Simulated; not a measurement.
# SnO2 (Cassiterite, P4_2/mnm): from the cell to its phonons

Aim: the vibrations of SnO2 (Cassiterite, P4_2/mnm), their spectra, and whether the structure is stable.

Main program and level: unnamed code; DFT PBE, scalar-relativistic, plane waves, PAW.

Experimental background.

For SnO2, rutile (undoped SnO2, earlier work), “Experimental TDPAC and Theoretical DFT Study of Structural, Electronic, and Hyperfine Properties in (111In-->) 111Cd-Doped SnO2 Semiconductor: Ab Initio Modeling of the Electron-Capture-Decay After-Effects Phenomenon” (2018, arxiv:1804.02786) quotes earlier work: lattice constant a (a = b) 4.7374 ± 0.0001 Å [Literature value quoted as input for the supercell; measurement temperature not stated]; lattice constant c 3.1864 ± 0.0001 Å [Literature value quoted as input for the supercell; measurement temperature not stated].

For SnO2, rutile (undoped SnO2, value from earlier experiment), “Tunable Transparent Conductors Based on SnO2: Theoretical and Experimental Studies of Codoping” (2024, pmc:11656248) quotes earlier work: band gap (band gap of undoped SnO2, quoted experimental value) about 3.6 eV [Literature value quoted in passing in the theory part as a benchmark; sample form …].

### 1. Set-up

The structure is tetragonal, space group P4_2/mnm (No. 136). The conventional cell has a = 4.738 Å, b = 4.738 Å, c = 3.187 Å, α = 90.00°, β = 90.00°, γ = 90.00°. Sn has 6 O at 2.05 to 2.06 Å nearest. Nearest to O lie 3 Sn at 2.05 to 2.06 Å. Farther neighbours and most contacts between anions are not listed.

### 2. Coarse relaxation

The start is far from rest, so a relaxation with loose tolerances brings it close first.

File input.yaml:

```yaml
crystal:
  lattice:
    - [4.738, 0.0, 0.0]
    - [0.0, 4.738, 0.0]
    - [0.0, 0.0, 3.1865]
  atoms:
    - { symbol: Sn, position: [0.0, 0.0, 0.0] }
    - { symbol: Sn, position: [0.5, 0.5, 0.5] }
    - { symbol: O, position: [0.3071, 0.3071, 0.0] }
    - { symbol: O, position: [0.1929, 0.8071, 0.5] }
    - { symbol: O, position: [0.6929, 0.6929, 0.0] }
    - { symbol: O, position: [0.8071, 0.1929, 0.5] }
kpoints:
  mp_grid: { grid: [4, 4, 6] }
hamiltonian:
  xc: pbe
scf:
  occupations: { method: gaussian, width: 0.1 }
output:
  forces: true
  stress: true
  eigenvalues: true
relax:
  adjacent_minimum: "off"
  f_tol: 0.05
  max_steps: 80
  cell: { stress_tol: 0.5 }
```

On the command line:

```sh
$ dft run input.yaml --threads 8 --pin off --max-ram 15360MiB --backend cpu --events-out ev --progress --plain --runs-dir out
```

Numbers of over 12 decimals in the logs are rounded to 6 here.

Output:

```text
The last accepted step is kept in <dir> (removed where the run ends without a failure and the disk answers)
Engine: dft, aarch64-unknown-linux-gnu
Pseudopotentials: kind: paw
Pseudopotential: Sn, paw, valence charge 14, recommended cutoff 420 eV (normal), Sn.paw
Pseudopotential: O, paw, valence charge 6, recommended cutoff 420 eV (normal), O.paw
Functional definition: PBE
  parameter kappa = 0.804
[...]
cell:  # Å, volume = 75.4361 Å³
    - [4.826302, 0, 0]
    - [0, 4.826302, 0]
    - [0, 0, 3.238546]
  atoms:
    - { symbol: Sn, position: [0, 0, 0] }
    - { symbol: Sn, position: [0.5, 0.5, 0.5] }
    - { symbol: O, position: [0.306565, 0.306565, 0] }
    - { symbol: O, position: [0.193435, 0.806565, 0.5] }
    - { symbol: O, position: [0.693435, 0.693435, 0] }
    - { symbol: O, position: [0.806565, 0.193435, 0.5] }
[key lines of the parts left out:]
SCF converged after 4 iterations
Free energy (F): -14317.967170 eV
Fermi energy:    9.088768 eV
P = ⅓ Tr σ = 0.0225 GPa (0.225 kbar)
```

The job ended after 2.7 s (8 threads of Arm Neoverse V2, shared host; peak memory 0.46 GiB).

The steps of the relaxation:

```csv
step,energy less that of the first step (eV),largest force component (eV/Å),pressure (GPa),volume (Å³)
1,0.0000,0.1943,11.07,71.53
2,-0.1044,0.0220,0.36,75.12
3,-0.1041,0.0323,-0.04,75.25
4*,-0.1283,0.0320,0.43,75.25
5,-0.1280,0.0012,0.01,75.44
6*,-0.1290,0.0014,0.02,75.44
```

Relaxation steps marked * repeat the geometry before them on a plane-wave basis chosen anew for their cell, so energy and pressure can jump there.

The run keeps the 16 symmetry operations that it works with, so distortions that break them were not tested.

```csv
"conventional cell, symmetrised",before,after,change
a (Å),4.738,4.826,+1.9 %
b (Å),4.738,4.826,+1.9 %
c (Å),3.187,3.239,+1.6 %
volume (Å³/atom),11.92,12.57,+5.5 %
```

The relaxed structure:

```xyz
6
Lattice="4.8263 0.0000 0.0000 0.0000 4.8263 0.0000 0.0000 0.0000 3.2385" Properties=species:S:1:pos:R:3 pbc="T T T"
Sn    0.0000    0.0000    0.0000
Sn    2.4132    2.4132    1.6193
O     1.4796    1.4796    0.0000
O     0.9336    3.8927    1.6193
O     3.3467    3.3467    0.0000
O     3.8927    0.9336    1.6193
```

A gap read on the k-mesh alone can miss the band edges.

Numbers from this step:

```yaml
pressure: 0.02247 GPa
volume_per_atom: 12.57 Å³
gap_on_the_k_mesh: 0.6820 eV
direct_gap_on_mesh: 0.6820 eV
```

In this step the volume went from 11.92 to 12.57 Å³/atom.

### 3. Bringing the structure to rest

Harmonic phonons are second derivatives at a point where the forces vanish, and they are wanted at zero stress, so atoms and cell are relaxed first.

File input.yaml:

```yaml
crystal:
  lattice:
    - [4.8263024849, 0.0, 0.0]
    - [0.0, 4.8263024849, 0.0]
    - [0.0, 0.0, 3.2385456188]
  atoms:
    - { symbol: Sn, position: [0.0, 0.0, 0.0] }
    - { symbol: Sn, position: [0.5, 0.5, 0.5] }
    - { symbol: O, position: [0.3065654538, 0.3065654538, 0.0] }
    - { symbol: O, position: [0.1934345462, 0.8065654538, 0.5] }
    - { symbol: O, position: [0.6934345462, 0.6934345462, 0.0] }
    - { symbol: O, position: [0.8065654538, 0.1934345462, 0.5] }
kpoints:
  mp_grid: { grid: [6, 6, 8] }
hamiltonian:
  xc: pbe
scf:
  occupations: { method: gaussian, width: 0.02 }
output:
  forces: true
  stress: true
  eigenvalues: true
  write_density: true
  write_potential: true
  elf: true
  volumetric_format: npy
relax:
  adjacent_minimum: "off"
  f_tol: 0.005
  max_steps: 80
  cell: { stress_tol: 0.05 }
```

Output:

```text
[...]
Crystal: 6 atoms, lattice volume = 75.436 Å³
Basis set: ecut = 420 eV, 1495 PW (Γ), exchange–correlation on 72×72×48 points (8 copies of the dense FFT grid, shifted against one another)
Bands: 32, of which v1, the nominal top of the filled ones, is band 26 counted from 1 (25 counted from 0)
Symmetry: 16 space group operations
[...]
k-points: 50 of 288
[...]
SCF iter   1: F=—  HF=-14317.967436 eV  |F-HF|=—  |Δ(HF+E_count)|=         —  Δρ=1.28e-3  dr2=5.42e-4  ethr=1.77e-3  ⟨swp⟩=6.3  Hψ=7065  notcnv=0
[...]
SCF iter   6: F=-14317.969233 eV  HF=-14317.969233 eV  |F-HF|=5.34e-9  |Δ(HF+E_count)|=   1.35e-7  Δρ=3.75e-6  dr2=6.58e-9  ethr=1.53e-10  ⟨swp⟩=9.9  Hψ=11315  notcnv=0
SCF 1 converged in 6 iterations: F = -14317.969233 eV  dr2 = 6.58e-9
[...]
relax step   1: F+E_penalty+E_count = -14317.96923325 eV  Δ(F+E_penalty+E_count) = +0.000e0 eV  max|allowed force component| = 9.354e-4 eV/Å  Δτ_max = 0.0000 Å  P = +0.051 GPa  Ω = 75.436 Å³  (6 SCF iters, dr2 threshold 1.00e-7 eV, accepted)
Crystal: 6 atoms, lattice volume = 75.460 Å³
[...]
SCF iter   4: F=-14317.969115 eV  HF=-14317.969115 eV  |F-HF|=2.09e-9  |Δ(HF+E_count)|=   8.04e-9  Δρ=2.26e-6  dr2=3.36e-9  ethr=2.41e-11  ⟨swp⟩=6.3  Hψ=9862  notcnv=0
SCF 2 converged in 4 iterations: F = -14317.969115 eV  dr2 = 3.36e-9
[...]
relax step   2: F+E_penalty+E_count = -14317.96911492 eV  Δ(F+E_penalty+E_count) = +1.183e-4 eV  max|allowed force component| = 3.247e-3 eV/Å  Δτ_max = 0.0001 Å  P = +0.001 GPa  Ω = 75.460 Å³  energy of the carried Pulay correction = -1.242e-4 eV  (4 SCF iters, dr2 threshold 1.26e-8 eV, accepted)
[...]
SCF iter   4: F=-14317.969247 eV  HF=-14317.969247 eV  |F-HF|=1.46e-11  |Δ(HF+E_count)|=  1.67e-10  Δρ=1.73e-7  dr2=1.04e-11  ethr=1.00e-12  ⟨swp⟩=6.9  Hψ=7788  notcnv=0
SCF 3 converged in 4 iterations: F = -14317.969247 eV  dr2 = 1.04e-11
relax step   3: F+E_penalty+E_count = -14317.96924730 eV  Δ(F+E_penalty+E_count) = -1.324e-4 eV  max|allowed force component| = 3.253e-3 eV/Å  Δτ_max = 0.0000 Å  P = +0.003 GPa  Ω = 75.460 Å³  stress off target by 5.12e-3 GPa  SCF on the basis re-selected at this cell (its energy is not comparable with the rows above)  (4 SCF iters)
[...]
SCF converged after 4 iterations
Free energy (F): -14317.969247 eV
[...]
Internal energy: -14317.969247 eV  (E = F + TS)
E sigma→0 (E₀):  -14317.969247 eV
Fermi energy:    9.082512 eV
[...]
--- Forces (eV/Å), atoms counted from 1 ---
  atom   1  Sn     0.00000000     0.00000000     0.00000000
  atom   2  Sn     0.00000000     0.00000000     0.00000000
  atom   3  O      0.00325296     0.00325296     0.00000000
  atom   4  O     -0.00325296     0.00325296    -0.00000000
  atom   5  O     -0.00325296    -0.00325296    -0.00000000
  atom   6  O      0.00325296    -0.00325296     0.00000000
  max |Σ_I F_I| component: 8.67e-19 eV/Å
--- Stress (GPa, compression-positive) ---
        0.005121      -0.000000       0.000000
       -0.000000       0.005121       0.000000
        0.000000       0.000000      -0.000830
  P = ⅓ Tr σ = 0.0031 GPa (0.031 kbar)
--- Band table (eV; the first three rows and the last of 50) ---
  k-point 0: bands = [... 22 lower, 7.4929, 8.0062, 8.0062, 8.7424, 9.4226, 14.4486, 14.8216, 14.8216, ... 2 higher]
  k-point 1: bands = [... 22 lower, 6.9586, 8.0297, 8.0297, 8.6245, 10.4347, 14.7252, 15.4442, 15.4442, ... 2 higher]
  k-point 2: bands = [... 22 lower, 6.2266, 7.9350, 7.9350, 8.2893, 12.0181, 15.1099, 16.8196, 16.8196, ... 2 higher]
  k-point 49: bands = [... 22 lower, 7.8284, 7.8284, 7.9646, 7.9646, 13.1046, 13.1046, 17.3699, 17.3699, ... 2 higher]
--- Relaxed structure (2 steps of the walk, 2 accepted, 1 SCFs on fresh bases) ---
[...]
cell:  # Å, volume = 75.4599 Å³
    - [4.827420, 0, 0]
    - [0, 4.827420, 0]
    - [0, 0, 3.238069]
  atoms:
    - { symbol: Sn, position: [0, 0, 0.0] }
    - { symbol: Sn, position: [0.5, 0.5, 0.500000] }
    - { symbol: O, position: [0.306544, 0.306544, 0] }
    - { symbol: O, position: [0.193456, 0.806544, 0.500000] }
    - { symbol: O, position: [0.693456, 0.693456, 0] }
    - { symbol: O, position: [0.806544, 0.193456, 0.500000] }
```

Run time: 2.8 s. Hardware: 8 threads; peak memory 0.51 GiB; 19 s of CPU time.

Little changed from the start: no atom moved by 0.005 Å and no cell edge by 0.1 %.

Numbers from this step:

| Property | Result |
| --- | --- |
| pressure | 0.003137 GPa |
| gap on the k-mesh | 0.6802 eV |
| volume per atom | 12.58 Å³ |
| direct gap on mesh | 0.6802 eV |

ELF in the ab plane at fractional z = 0.000, with atoms of Sn and O within 0.2 Å of it. It is the smooth field of the valence electrons, not physical close to the nuclei.

Ten even steps from '_' (0.00) to '@' (0.84), each cell a mean:
```
____::..______..::--::::..__
..::::..____..==%%%%%%==::..
::....______::##@@@@@@%%++::
..__________--%%@@++**@@%%--
____________::**%%##%%@@%%--
____..::--....::**%%@@@@**..
__::**%%%%**--..::==++==::__
__++@@@@%%%%##::__....______
..++@@%%==##@@++..__________
..==%%@@**@@@@**..______....
::::==%%@@@@%%==______..::::
__..::--****==..____..::::..
____::......________..::..__
```
Columns run along a (4.8 Å), rows up along b (4.8 Å). Atoms in or near the plane, at fractional coordinates: Sn at (0.00, 0.00), O at (0.31, 0.31), O at (0.69, 0.69).

Valence density in the ab plane at fractional z = 0.000, with atoms of Sn and O within 0.2 Å of it. It is the smooth field of the valence electrons, not physical close to the nuclei.

Ten steps, logarithmic in the rise over the least value, from '0' (0 e/Å³) to '9' (15 e/Å³), each cell a mean:
```
97410000011368
65310001233345
22100002566532
00000013688631
00000013577531
00011112355310
00133321122100
01356642100000
02478752000000
12468742000011
43345421000124
86422110000257
98521000001369
```
Columns run along a (4.8 Å), rows up along b (4.8 Å). Atoms in or near the plane, at fractional coordinates: Sn at (0.00, 0.00), O at (0.31, 0.31), O at (0.69, 0.69).

Electrostatic potential energy in the ab plane at fractional z = 0.000, with atoms of Sn and O within 0.2 Å of it. With pseudopotentials it is smooth inside the atoms' cores, unlike the true potential.

Ten even steps from '_' (-34 eV) to '@' (29 eV), each cell a mean:
```
@@##==++############**==++@@
++====**##########****++====
==++**##########++::..==++++
****##########**::____::****
##############**--____--####
##############****==++**####
########********############
######==..--**##############
####++..____==##############
****++..__..++##########****
====++++==++##########**++==
%%++==**############**++==##
@@%%==++############**==++@@
```
Columns run along a (4.8 Å; values clipped at the 3rd and 97th percentile), rows up along b (4.8 Å). Atoms in or near the plane, at fractional coordinates: Sn at (0.00, 0.00), O at (0.31, 0.31), O at (0.69, 0.69).

In this step the volume went from 12.57 to 12.58 Å³/atom.

### 4. Tight relaxation

Phonons need a cell at rest on their own settings, so the relaxation is repeated with tight tolerances on forces and stress, using the mesh and the filling of the phonon run that follows.

File input.yaml:

```yaml
crystal:
  lattice:
    - [4.8274195411, 0.0, 0.0]
    - [0.0, 4.8274195411, 0.0]
    - [0.0, 0.0, 3.2380692313]
  atoms:
    - { symbol: Sn, position: [0.0, 0.0, 0.0] }
    - { symbol: Sn, position: [0.5, 0.5, 0.5] }
    - { symbol: O, position: [0.3065442693, 0.3065442693, 0.0] }
    - { symbol: O, position: [0.1934557307, 0.8065442693, 0.5] }
    - { symbol: O, position: [0.6934557307, 0.6934557307, 0.0] }
    - { symbol: O, position: [0.8065442693, 0.1934557307, 0.5] }
kpoints:
  mp_grid: { grid: [6, 6, 8] }
hamiltonian:
  xc: pbe
scf:
  occupations: { method: fixed }
output:
  forces: true
  stress: true
  eigenvalues: true
relax:
  adjacent_minimum: "off"
  f_tol: 0.001
  max_steps: 60
  cell: { stress_tol: 0.01 }
```

Output:

```text
[...]
Crystal: 6 atoms, lattice volume = 75.460 Å³
Basis set: ecut = 420 eV, 1495 PW (Γ), exchange–correlation on 72×72×48 points (8 copies of the dense FFT grid, shifted against one another)
Bands: 32, of which v1, the nominal top of the filled ones, is band 26 counted from 1 (25 counted from 0)
Symmetry: 16 space group operations
[...]
k-points: 50 of 288
[...]
cell:  # Å, volume = 75.4626 Å³
    - [4.827398, 0, 0.0]
    - [0, 4.827398, 0.0]
    - [0.0, 0.0, 3.238213]
  atoms:
    - { symbol: Sn, position: [0, 0, 0.0] }
    - { symbol: Sn, position: [0.5, 0.5, 0.5] }
    - { symbol: O, position: [0.306571, 0.306571, 0.0] }
    - { symbol: O, position: [0.193429, 0.806571, 0.5] }
    - { symbol: O, position: [0.693429, 0.693429, 0.0] }
    - { symbol: O, position: [0.806571, 0.193429, 0.5] }
[key lines of the parts left out:]
SCF converged after 6 iterations
Free energy (F): -14317.969236 eV
Fermi energy:    8.741827 eV
P = ⅓ Tr σ = 0.0004 GPa (0.004 kbar)
```

Wall time 5.2 s (8 threads); peak memory 0.51 GiB.

Little changed from the start: no atom moved by 0.005 Å and no cell edge by 0.1 %.

Numbers from this step:

* pressure: 3.57e-4 GPa

The largest force component left is 0.81 meV/Å and the pressure is 0.000 GPa, within the tolerances set. The cell now holds 12.58 Å³/atom.

(Part 1 of 2 ends here.)

[Logs are printed without paths, hosts, clocks, repeated set-up lines and the standing remarks that a program may print on its own settings, such as how far it seeks lower states.]

[Hosts, paths, dates, database ids (printed as entryN), source tags and the programs' standing remarks are cut or masked in the printed files.]
